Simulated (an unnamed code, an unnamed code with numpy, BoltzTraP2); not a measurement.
# Strain and the band edges of GaP, part 2 of 2

What does a small strain do to the gap and valleys of GaP?

unnamed code; DFT LDA, scalar-relativistic, plane waves, PAW.

So far. Step 7 (Strained cell: along z, -0.5 %): The run ends at a pressure of -2.36 GPa.

## (10) Deformation potentials

Levels of different cells share no zero. Differences between bands need none; single edges are taken against the potential at the nuclei and a deep semicore band.

This step: DFT LDA, scalar-relativistic, plane waves, PAW (unnamed code with numpy post-processing).

Numbers from this step:

- bulk modulus: 77.6 GPa
- conduction volume potential: -0.385 eV, from the deepest semicore band
- valence volume potential: -2.028 eV, from the deepest semicore band
- C11: 129.6 GPa
- C12: 51.6 GPa
- C44: 68.1 GPa
- shear deformation potential b: -1.892 eV (Bir-Pikus, valence band at Γ)
- shear deformation potential d: -4.213 eV (Bir-Pikus, valence band at Γ)
- Ξu of the Δ valleys: 8.666 eV, Herring-Vogt Xi_u of that conduction valley
- Ξu of the L valleys: 14.79 eV, Herring-Vogt Xi_u of that conduction valley
- effective acoustic potentials: 5.83, 6.15 eV, electrons and holes, as the scattering model takes them: the volume part, with a shear part where a uniaxial potential or b and d were obtained; below cubic symmetry the r.m.s. over the strain directions that were run, each counted once
- volume deformation potential of the gap: 1.644 eV, dE_gap/dlnV
- pressure coefficient of the gap: -21.2 meV/GPa

Central differences at +-0.005; hydro per unit volume strain; trig: xy = yz = xz; mean over a degenerate set; potential at the nuclei: smooth potential under a Gaussian of 0.2 Å, mean over atoms; neither reference gives absolute potentials. Deformation, by row:

```
strain        band     point  kx (Å⁻¹)  ky (Å⁻¹)  kz (Å⁻¹)  dE/d(strain), from the electrostatic potential at the nuclei (eV)  the same from the deepest semicore band (eV)  lowest branch less the mean (eV)  highest branch less the mean (eV)
 hydro  conduction  Γ-X 0.85     0.983         0         0                                                              0.407                                        -0.385                                 -                                  -
 hydro  conduction         L    -0.576     0.576    -0.576                                                             -4.307                                        -5.098                                 -                                  -
 hydro  conduction         Γ         0         0         0                                                             -9.478                                        -10.27                                 -                                  -
 hydro     valence         Γ         0         0         0                                                             -1.237                                        -2.028                                 0                                  0
    zz  conduction  Γ-X 0.85     0.983         0         0                                                             -2.483                                        -3.272                                 -                                  -
    zz  conduction  Γ-X 0.85         0         0     0.983                                                              6.182                                         5.394                                 -                                  -
    zz  conduction         L    -0.576     0.576    -0.576                                                             -4.307                                        -5.095                                 -                                  -
    zz  conduction         Γ         0         0         0                                                             -9.491                                        -10.28                                 -                                  -
    zz     valence         Γ         0         0         0                                                             -1.258                                        -2.046                            -3.783                              1.892
  trig  conduction  Γ-X 0.85     0.983         0         0                                                              0.051                                          0.05                                 -                                  -
  trig  conduction         L    -0.576     0.576    -0.576                                                             -9.854                                        -9.855                                 -                                  -
  trig  conduction         L    -0.576    -0.576    -0.576                                                              29.59                                         29.58                                 -                                  -
  trig  conduction         Γ         0         0         0                                                             -0.122                                        -0.122                                 -                                  -
  trig     valence         Γ         0         0         0                                                              0.012                                         0.012                             -14.6                              7.298
```

One per cent more volume, by uniform scaling, moves the gap of 1.44 eV by +16 meV.

## (11) Outcome

| Quantity | Value |
| --- | --- |
| bulk modulus | 77.6 GPa |
| conduction volume potential | -0.385 eV, from the deepest semicore band |
| valence volume potential | -2.028 eV, from the deepest semicore band |
| C11 | 129.6 GPa |
| C12 | 51.6 GPa |
| C44 | 68.1 GPa |
| shear deformation potential b | -1.892 eV (Bir-Pikus, valence band at Γ) |
| shear deformation potential d | -4.213 eV (Bir-Pikus, valence band at Γ) |
| Ξu of the Δ valleys | 8.666 eV, Herring-Vogt Xi_u of that conduction valley |
| Ξu of the L valleys | 14.79 eV, Herring-Vogt Xi_u of that conduction valley |
| effective acoustic potentials | 5.83, 6.15 eV, electrons and holes, as the scattering model takes them: the volume part, with a shear part where a uniaxial potential or b and d were obtained; below cubic symmetry the r.m.s. over the strain directions that were run, each counted once |
| volume deformation potential of the gap | 1.644 eV, dE_gap/dlnV |
| pressure coefficient of the gap | -21.2 meV/GPa |

The gap changes by 1.64 eV per unit of uniform volume strain, and by -21 meV per GPa of hydrostatic pressure. Uniform shrinking of the cell narrows the gap. Strain of the matching symmetry splits the higher L valleys, which are nearly empty at low doping. A stretch along a cube axis splits the equivalent conduction valleys, which repopulates them and changes the conductivity mass. Differences between bands need no reference. Shifts of a single edge depend on the reference, and neither one used here is absolute. The order of the valleys is fragile: by their volume potentials in LDA the L valley drops below the Γ–X at 0.85 valley at a volume change of about +1.3 %. Spin–orbit coupling is left out, which can shift and split bands of the heavier elements. The cell is held at the given size, where this functional leaves a pressure of -2.7 GPa; gaps, masses and elastic constants belong to that cell.

Wall times in the study that this comes from, which may hold more runs than are used here (unnamed code, LDA, GaP, 2 atoms, k-mesh 8×8×8, cutoff 420 eV), all on 4 threads of Arm Neoverse V2, shared host:

| run | runs | wall time |
| --- | --- | --- |
| SCF | 1 | 0.64 s |
| SCF and states at listed k-points, from a saved state | 1 | 2.5 s |
| SCF and states at listed k-points | 4 | 0.86 to 1.4 s each |
| relaxation of atoms and states at listed k-points | 2 | 3.9 to 4.1 s each |

[Launcher and loader lines and one remark on files are left out of these logs.]

[Logs are printed without paths, hosts, clocks, repeated set-up lines and the standing remarks that a program may print on its own settings, such as how far it seeks lower states.]

[Hosts, paths, dates, database ids (printed as entryN), source tags and the programs' standing remarks are cut or masked in the printed files.]
